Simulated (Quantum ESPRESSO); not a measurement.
# Simulated XPS, UPS and emission spectra of RbNO3, part 5 of 11

What would valence photoemission of RbNO3 look like, and what sets its shape?

Quantum ESPRESSO 7.5; DFT, LDA, plane waves, ultrasoft GBRV pseudopotentials, scalar-relativistic (the session's first sound run).

So far. Step 2 (The base run: self-consistent run): At this level the gap is 2.89 eV on the k-mesh of the self-consistent run, which can miss the band edges.

## 5. The base run: bands (continued)

Electronic bands along the path, in eV, zero at the valence-band maximum; v1 is the highest filled band, c1 the lowest empty one:

| point | v4 | v3 | v2 | v1 | c1 | c2 |
| --- | --- | --- | --- | --- | --- | --- |
| Γ | -1.90 | -1.79 | -1.79 | 0.00 | 3.78 | 4.21 |
| halfway | -2.02 | -1.73 | -1.34 | -0.09 | 3.19 | 5.82 |
| T | -2.02 | -1.41 | -1.41 | -0.16 | 2.89 | 7.32 |
| halfway | -2.01 | -1.43 | -1.41 | -0.15 | 2.92 | 7.30 |
| H2 | -1.99 | -1.50 | -1.41 | -0.12 | 3.03 | 7.25 |
| jump to H0 | -1.99 | -1.50 | -1.41 | -0.12 | 3.03 | 7.25 |
| halfway | -1.93 | -1.76 | -1.44 | -0.04 | 3.43 | 6.65 |
| L | -1.95 | -1.83 | -1.46 | -0.12 | 3.49 | 6.32 |
| halfway | -1.93 | -1.84 | -1.59 | -0.06 | 3.61 | 4.93 |
| Γ | -1.90 | -1.79 | -1.79 | 0.00 | 3.78 | 4.21 |
| halfway | -1.91 | -1.77 | -1.58 | -0.07 | 3.59 | 5.29 |
| S0 | -1.95 | -1.81 | -1.37 | -0.01 | 3.39 | 6.24 |
| jump to S2 | -1.95 | -1.81 | -1.37 | -0.01 | 3.39 | 6.24 |
| halfway | -1.95 | -1.82 | -1.36 | -0.01 | 3.38 | 6.25 |
| F | -1.95 | -1.82 | -1.36 | -0.01 | 3.38 | 6.25 |
| halfway | -1.98 | -1.81 | -1.47 | -0.05 | 3.47 | 5.40 |
| Γ | -1.90 | -1.79 | -1.79 | 0.00 | 3.78 | 4.21 |

The electronic bands as a text plot (rows in eV, shown from -8.0 to 4.2 only; labels by their first letter):

```
    4.0 |++                            ++++++                   +
    3.4 |  ++++           +++++++++++++      +++++++++++++++++++
    2.9 |      +++++++++++
    2.4 |
    1.9 |
    1.4 |
    0.9 |
    0.4 |
   -0.1 |********************************************************
   -0.6 |
   -1.1 |      ******                               ****
   -1.6 |********************************************************
   -2.1 |********************************************************
   -2.7 |
   -3.2 |
   -3.7 |
   -4.2 |
   -4.7 |
   -5.2 |
   -5.7 |
   -6.2 |
   -6.7 |********************************************************
   -7.2 |******            **************************************
   -7.7 |      ************
         Γ           T H|H       L       Γ         S|SF         Γ
```

At this level the gap is 2.89 eV on the path.

The path shows an indirect gap of 2.89 eV (valence top at Γ, conduction bottom at T). The least direct gap is 3.05 eV.

## 6. With PBEsol: self-consistent run

This step: DFT, PBEsol, plane waves, ultrasoft GBRV pseudopotentials, scalar-relativistic (Quantum ESPRESSO 7.5).

The run is repeated with PBEsol on the same cell, to see how much the levels hang on the functional.

Input file scf.in:

```
&control
  calculation = 'scf'
  prefix = 'pes'
  outdir = './tmp'
  pseudo_dir = './pp'
  tprnfor = .true.
  tstress = .true.
/
&system
  ibrav = 0
  nat = 5
  ntyp = 3
  ecutwfc = 40.0
  ecutrho = 200.0
  occupations = 'smearing'
  nbnd = 30
  smearing = 'fd'
  degauss = 0.00147
/
&electrons
  conv_thr = 3e-08
  mixing_beta = 0.5
  electron_maxstep = 120
/
ATOMIC_SPECIES
Rb 85.4678 rb_pbesol_v1.uspp.F.UPF
O 15.9990 o_pbesol_v1.2.uspp.F.UPF
N 14.0070 n_pbesol_v1.2.uspp.F.UPF
CELL_PARAMETERS angstrom
 3.080059955 1.778273444 3.086336419
 -3.080059955 1.778273444 3.086336419
 0.000000000 -3.556546888 3.086336419
ATOMIC_POSITIONS crystal
Rb 0.500000000 0.500000000 0.500000000
O 0.793427000 0.206573000 0.000000000
O 0.206573000 0.000000000 0.793427000
O 0.000000000 0.793427000 0.206573000
N 0.000000000 0.000000000 0.000000000
K_POINTS automatic
6 6 6 0 0 0
```

Run with:

```bash
$ OMP_NUM_THREADS=1 mpirun -n 4 pw.x -nk 4 -in scf.in > scf.out
```

Output:

```text
[banner, memory and clock lines left out]
Program PWSCF v.7.5 starts

          URL

     Message from routine setup:
     using ibrav=0 with symmetry is DISCOURAGED, use correct ibrav instead

     G-vector sticks info

     bravais-lattice index     =            0
     lattice parameter (alat)  =       8.8987  a.u.
     unit-cell volume          =     684.4612 (a.u.)^3
     number of atoms/cell      =            5
     number of atomic types    =            3
     number of electrons       =        32.00
     number of Kohn-Sham states=           30
     kinetic-energy cutoff     =      40.0000  Ry
     charge density cutoff     =     200.0000  Ry
     scf convergence threshold =      3.0E-08
     mixing beta               =       0.5000
     number of iterations used =            8  plain     mixing
     Exchange-correlation= SLA  PW   PSX  PSC
                           (   1   4  10   8   0   0   0)

     celldm(1)=   8.898684  celldm(2)=   0.000000  celldm(3)=   0.000000
     celldm(4)=   0.000000  celldm(5)=   0.000000  celldm(6)=   0.000000

     crystal axes: (cart. coord. in units of alat)
               a(1) = (   0.654082   0.377634   0.655415 )
               a(2) = (  -0.654082   0.377634   0.655415 )
               a(3) = (   0.000000  -0.755269   0.655415 )

     reciprocal axes: (cart. coord. in units 2 pi/alat)
               b(1) = (  0.764430  0.441344  0.508584 )
               b(2) = ( -0.764430  0.441344  0.508584 )
               b(3) = (  0.000000 -0.882688  0.508584 )

     PseudoPot. # 1 for Rb read from file:
     ./pp/rb_pbesol_v1.uspp.F.UPF
     Pseudo is Ultrasoft + core correction, Zval =  9.0
     Generated by new atomic code, or converted to UPF format
     Using radial grid of  881 points,  6 beta functions with:
                l(1) =   0
                l(2) =   0
                l(3) =   1
                l(4) =   1
                l(5) =   2
                l(6) =   2
     Q(r) pseudized with  8 coefficients,  rinner =    1.900   1.900   1.900
                                                       1.900   1.900

     PseudoPot. # 2 for O  read from file:
     ./pp/o_pbesol_v1.2.uspp.F.UPF
     Pseudo is Ultrasoft + core correction, Zval =  6.0
     Generated by new atomic code, or converted to UPF format
     Using radial grid of  737 points,  5 beta functions with:
                l(1) =   0
                l(2) =   0
                l(3) =   1
                l(4) =   1
                l(5) =   2
     Q(r) pseudized with  8 coefficients,  rinner =    0.900   0.900   0.900
                                                       0.900   0.900

     PseudoPot. # 3 for N  read from file:
     ./pp/n_pbesol_v1.2.uspp.F.UPF
     Pseudo is Ultrasoft + core correction, Zval =  5.0
     Generated by new atomic code, or converted to UPF format
     Using radial grid of  729 points,  4 beta functions with:
                l(1) =   0
                l(2) =   0
                l(3) =   1
                l(4) =   1
     Q(r) pseudized with  8 coefficients,  rinner =    0.900   0.900   0.900

     atomic species   valence    mass     pseudopotential
     Rb                9.00    85.46780     Rb( 1.00)
     O                 6.00    15.99900     O ( 1.00)
     N                 5.00    14.00700     N ( 1.00)

      6 Sym. Ops. (no inversion) found

   Cartesian axes

     site n.     atom                  positions (alat units)
         1        Rb     tau(   1) = (   0.0000000   0.0000000   0.9831225  )
         2        O      tau(   2) = (   0.3838507   0.3776345   0.6554150  )
         3        O      tau(   3) = (   0.1351157  -0.5212417   0.6554150  )
         4        O      tau(   4) = (  -0.5189664   0.1436072   0.6554150  )
         5        N      tau(   5) = (   0.0000000   0.0000000   0.0000000  )

     number of k points=    32  Fermi-Dirac smearing, width (Ry)=  0.0015
                       cart. coord. in units 2pi/alat
        k(    1) = (   0.0000000   0.0000000   0.0000000), wk =   0.0092593
        k(    2) = (   0.0000000  -0.1471146   0.0847639), wk =   0.0555556
        k(    3) = (   0.0000000  -0.2942293   0.1695279), wk =   0.0555556
        k(    4) = (   0.0000000   0.4413439  -0.2542918), wk =   0.0277778
        k(    5) = (  -0.1274050  -0.0735573   0.1695279), wk =   0.0555556
        k(    6) = (  -0.1274050  -0.2206719   0.2542918), wk =   0.1111111
        k(    7) = (  -0.1274050   0.5149012  -0.1695279), wk =   0.1111111
        k(    8) = (  -0.1274050   0.3677866  -0.0847639), wk =   0.1111111
        k(    9) = (  -0.1274050   0.2206719   0.0000000), wk =   0.0555556
        k(   10) = (  -0.2548100  -0.1471146   0.3390558), wk =   0.0555556
        k(   11) = (  -0.2548100   0.5884585  -0.0847639), wk =   0.1111111
        k(   12) = (  -0.2548100   0.4413439  -0.0000000), wk =   0.0555556
        k(   13) = (   0.3822150   0.2206719  -0.5085836), wk =   0.0277778
        k(   14) = (   0.0000000   0.0000000   0.2542918), wk =   0.0185185
        k(   15) = (   0.0000000  -0.1471146   0.3390558), wk =   0.0555556
        k(   16) = (   0.0000000   0.5884585  -0.0847639), wk =   0.0555556
[...]
k(   25) = (   0.5096200  -0.0000000  -0.2542918), wk =   0.0555556
        k(   26) = (   0.3822150   0.2206719  -0.2542918), wk =   0.0555556
        k(   27) = (   0.0000000   0.0000000   0.5085836), wk =   0.0185185
        k(   28) = (   0.0000000   0.7355731   0.0847639), wk =   0.0555556
        k(   29) = (   0.0000000   0.5884585   0.1695279), wk =   0.0555556
        k(   30) = (   0.6370250   0.3677866  -0.3390558), wk =   0.0555556
        k(   31) = (   0.6370250   0.2206719  -0.2542918), wk =   0.0555556
        k(   32) = (   0.0000000   0.0000000  -0.7628755), wk =   0.0092593

     Dense  grid:    32511 G-vectors     FFT dimensions: (  45,  45,  45)

     Smooth grid:    23417 G-vectors     FFT dimensions: (  36,  36,  36)

     Check: negative core charge=   -0.000002

     Initial potential from superposition of free atoms

     starting charge      31.4942, renormalised to      32.0000

     negative rho (up, down):  6.897E-02 0.000E+00
     Starting wfcs are   26 randomized atomic wfcs +    4 random wfcs

     per-process dynamical memory:    41.7 Mb

     Self-consistent Calculation

     iteration #  1     ecut=    40.00 Ry     beta= 0.50
     Davidson diagonalization with overlap
     ethr =  1.00E-02,  avg # of iterations =  5.5

     negative rho (up, down):  6.797E-02 0.000E+00

     total energy              =    -169.60096638 Ry
     estimated scf accuracy    <       0.68924725 Ry

[...]
total energy              =    -169.84313199 Ry
     estimated scf accuracy    <       0.00000098 Ry

     iteration #  7     ecut=    40.00 Ry     beta= 0.50
     Davidson diagonalization with overlap
     ethr =  3.06E-09,  avg # of iterations =  2.3

     negative rho (up, down):  6.830E-02 0.000E+00

     total energy              =    -169.84313227 Ry
     estimated scf accuracy    <       0.00000007 Ry

     iteration #  8     ecut=    40.00 Ry     beta= 0.50
     Davidson diagonalization with overlap
     ethr =  2.19E-10,  avg # of iterations =  2.8

     negative rho (up, down):  6.830E-02 0.000E+00

     End of self-consistent calculation

          k = 0.0000 0.0000 0.0000 (  2915 PWs)   bands (ev):

   -24.0917 -23.6069 -18.5911 -18.5911  -8.3022  -7.7544  -7.7544  -7.7453
    -6.2591  -5.8643  -5.8643  -0.7835  -0.7835  -0.6688  -0.6688   1.1065
     4.9334   5.6152   8.5360   8.5360  10.5442  11.0269  11.3368  11.3368
    11.8211  13.7883  13.7883  14.2114  14.8008  14.8009

          k = 0.0000-0.1471 0.0848 (  2913 PWs)   bands (ev):

   -24.0842 -23.6130 -18.5973 -18.5871  -8.4435  -7.7734  -7.7462  -7.5834
    -6.2826  -5.8816  -5.8313  -0.8503  -0.7861  -0.7210  -0.5485   1.0774
     4.8447   5.9567   8.4336   8.6247  10.5048  10.7535  11.3411  11.3832
    12.0306  13.2472  13.6599  14.3728  14.7175  15.2094

          k = 0.0000-0.2942 0.1695 (  2906 PWs)   bands (ev):

   -24.0685 -23.6260 -18.6033 -18.5854  -8.6287  -7.7886  -7.7618  -7.3371
    -6.3355  -5.8872  -5.7998  -0.9544  -0.8169  -0.7141  -0.4129   1.0184
     4.7121   6.7768   8.2559   8.5114  10.2211  10.8334  11.3474  11.5925
    11.8125  13.3306  13.5205  13.9088  14.5107  15.2904

          k = 0.0000 0.4413-0.2543 (  2904 PWs)   bands (ev):

   -24.0603 -23.6329 -18.6058 -18.5850  -8.7012  -7.7873  -7.7777  -7.2278
    -6.3662  -5.8897  -5.7874  -1.0023  -0.8277  -0.7097  -0.3496   0.9885
     4.6531   7.7235   7.7628   8.2584   9.9971  11.0022  11.4026  11.7729
    12.0324  13.1318  13.2119  13.6895  13.9735  15.8196

          k =-0.1274-0.0736 0.1695 (  2917 PWs)   bands (ev):

   -24.0813 -23.6136 -18.6038 -18.5851  -8.4423  -7.7852  -7.7536  -7.5935
    -6.3011  -5.8844  -5.8012  -0.8639  -0.8307  -0.7107  -0.4531   1.0735
     4.7452   6.2105   8.4386   8.7553  10.0359  10.6728  11.1469  11.4183
    12.3757  13.5274  13.6669  14.3831  14.6455  15.5348

          k =-0.1274-0.2207 0.2543 (  2918 PWs)   bands (ev):

   -24.0690 -23.6222 -18.6091 -18.5862  -8.5483  -7.7977  -7.7652  -7.4735
[...]
12.0687  13.3238  13.8920  14.0813  14.4199  15.8056

          k =-0.1274 0.5149-0.1695 (  2911 PWs)   bands (ev):

[...]
12.0360  13.1023  13.3434  13.7014  14.3190  15.6854

          k =-0.1274 0.3678-0.0848 (  2914 PWs)   bands (ev):

[...]
11.9568  12.8451  13.5111  13.8244  14.7585  15.1403

          k =-0.1274 0.2207 0.0000 (  2916 PWs)   bands (ev):

[...]
12.2517  12.4881  13.7280  14.0767  14.4609  15.4546

          k =-0.2548-0.1471 0.3391 (  2924 PWs)   bands (ev):

[...]
12.0829  12.8527  13.8518  14.2228  14.6093  15.4783

          k =-0.2548 0.5885-0.0848 (  2924 PWs)   bands (ev):

[...]
11.9012  12.4795  13.5829  14.2341  14.5482  15.1994

          k =-0.2548 0.4413-0.0000 (  2936 PWs)   bands (ev):

[...]
12.0131  12.3723  13.8085  13.9307  14.9982  15.0050

          k = 0.3822 0.2207-0.5086 (  2942 PWs)   bands (ev):

[...]
11.8976  11.9606  13.5663  14.2161  14.7138  15.0292

          k = 0.0000 0.0000 0.2543 (  2886 PWs)   bands (ev):

[...]
13.1162  13.5065  14.0173  14.5073  14.8444  15.6371

          k = 0.0000-0.1471 0.3391 (  2914 PWs)   bands (ev):

[...]
12.5215  13.6172  13.9985  14.2298  14.6979  15.3042

          k = 0.0000 0.5885-0.0848 (  2930 PWs)   bands (ev):

[...]
12.0818  13.3524  13.5748  13.7711  14.5582  14.9828

          k = 0.0000 0.4413-0.0000 (  2931 PWs)   bands (ev):

[...]
k = 0.0000 0.2942 0.0848 (  2917 PWs)   bands (ev):

[...]
k =-0.1274-0.0736 0.4238 (  2929 PWs)   bands (ev):

[...]
k =-0.1274 0.6620 0.0000 (  2923 PWs)   bands (ev):

[...]
k =-0.1274 0.5149 0.0848 (  2931 PWs)   bands (ev):

[...]
k =-0.1274 0.3678 0.1695 (  2932 PWs)   bands (ev):

[...]
k = 0.5096 0.2942-0.4238 (  2926 PWs)   bands (ev):

[...]
k = 0.5096 0.1471-0.3391 (  2924 PWs)   bands (ev):

[...]
k = 0.5096-0.0000-0.2543 (  2930 PWs)   bands (ev):

[...]
k = 0.3822 0.2207-0.2543 (  2936 PWs)   bands (ev):

[...]
k = 0.0000 0.0000 0.5086 (  2943 PWs)   bands (ev):

[...]
k = 0.0000 0.7356 0.0848 (  2939 PWs)   bands (ev):

[...]
12.0263  12.9034  13.1476  14.3671  14.4589  14.7799

          k = 0.0000 0.5885 0.1695 (  2928 PWs)   bands (ev):

[...]
12.6286  12.7739  13.0216  14.1197  14.5513  15.1649

          k = 0.6370 0.3678-0.3391 (  2940 PWs)   bands (ev):

[...]
-6.4657  -5.7689  -5.7226  -0.8963  -0.8782  -0.4249  -0.2610   0.9871
     4.1959   8.5130   8.8662   9.6737   9.7836  10.1688  10.7862  11.5710
    11.9866  12.0438  13.1565  14.1838  14.4973  14.8013

          k = 0.6370 0.2207-0.2543 (  2932 PWs)   bands (ev):

   -24.0514 -23.6250 -18.6126 -18.6090  -8.4970  -7.9308  -7.8989  -7.4254
    -6.4178  -5.8317  -5.7038  -0.9250  -0.8367  -0.4691  -0.3149   1.0288
     4.3376   8.5253   8.6485   9.3320   9.6438  10.0738  10.5979  11.8999
    11.9184  12.7026  13.1732  14.4243  14.4906  14.6305

          k = 0.0000 0.0000-0.7629 (  2964 PWs)   bands (ev):

   -24.0489 -23.6227 -18.6135 -18.6135  -8.6404  -7.9418  -7.9418  -7.2282
    -6.5080  -5.7295  -5.7295  -0.8950  -0.8950  -0.3009  -0.3009   0.9503
     4.0825   8.6747   9.1303   9.7808   9.7808  10.3430  11.2848  11.2848
    12.0185  12.0185  12.1411  13.8120  14.9152  14.9152

     the Fermi energy is     3.4394 ev

!    total energy              =    -169.84313230 Ry
     estimated scf accuracy    <          2.9E-09 Ry
     smearing contrib. (-TS)   =      -0.00000000 Ry
     internal energy E=F+TS    =    -169.84313230 Ry

     The total energy is F=E-TS. E is the sum of the following terms:
     one-electron contribution =    -110.05350618 Ry
     hartree contribution      =      67.03987933 Ry
     xc contribution           =     -39.70366790 Ry
     ewald contribution        =     -87.12583755 Ry

     convergence has been achieved in   8 iterations

     negative rho (up, down):  6.830E-02 0.000E+00

     Forces acting on atoms (cartesian axes, Ry/au):

     atom    1 type  1   force =     0.00000000   -0.00000000   -0.00000000
     atom    2 type  2   force =     0.02940846    0.00000000    0.00000000
     atom    3 type  2   force =    -0.01470423   -0.02546848    0.00000000
     atom    4 type  2   force =    -0.01470423    0.02546848   -0.00000000
     atom    5 type  3   force =     0.00000000   -0.00000000   -0.00000000

     Total force =     0.050937     Total SCF correction =     0.000199

     Computing stress (Cartesian axis) and pressure

     negative rho (up, down):  6.830E-02 0.000E+00
          total   stress  (Ry/bohr**3)                   (kbar)     P=      -25.47
  -0.00025833  -0.00000000   0.00000000          -38.00       -0.00        0.00
  -0.00000000  -0.00025833  -0.00000000           -0.00      -38.00       -0.00
  -0.00000000   0.00000000  -0.00000287           -0.00        0.00       -0.42

     XML data file, charge density, pseudopotentials, collected wavefunctions

                                        0.00s GPU  (     278 calls)
```

It took 11 s on 4 MPI ranks of Arm Neoverse V1, shared host; 45 s of CPU time.

This step gave:

* free energy: -2310.8335 eV
* Fermi energy: 3.439 eV
* pressure: -2.547 GPa
* gap on the k-mesh: 2.976 eV

At this level the gap is 2.98 eV on the k-mesh of the self-consistent run, which can miss the band edges.

[end of part 5 of 11]

[Logs are printed without paths, hosts, clocks, repeated set-up lines and the standing remarks that a program may print on its own settings, such as how far it seeks lower states.]

[Hosts, paths, dates, database ids (printed as entryN), source tags and the programs' standing remarks are cut or masked in the printed files.]

[Maps of the electrostatic potential energy from the unnamed code leave out the sawtooth potential of an applied field or a dipole correction, so their vacuum need not be flat; work functions include it.]

[Peak lists hold at most the 14 tallest peaks of each spectrum; further lines can be left out.]
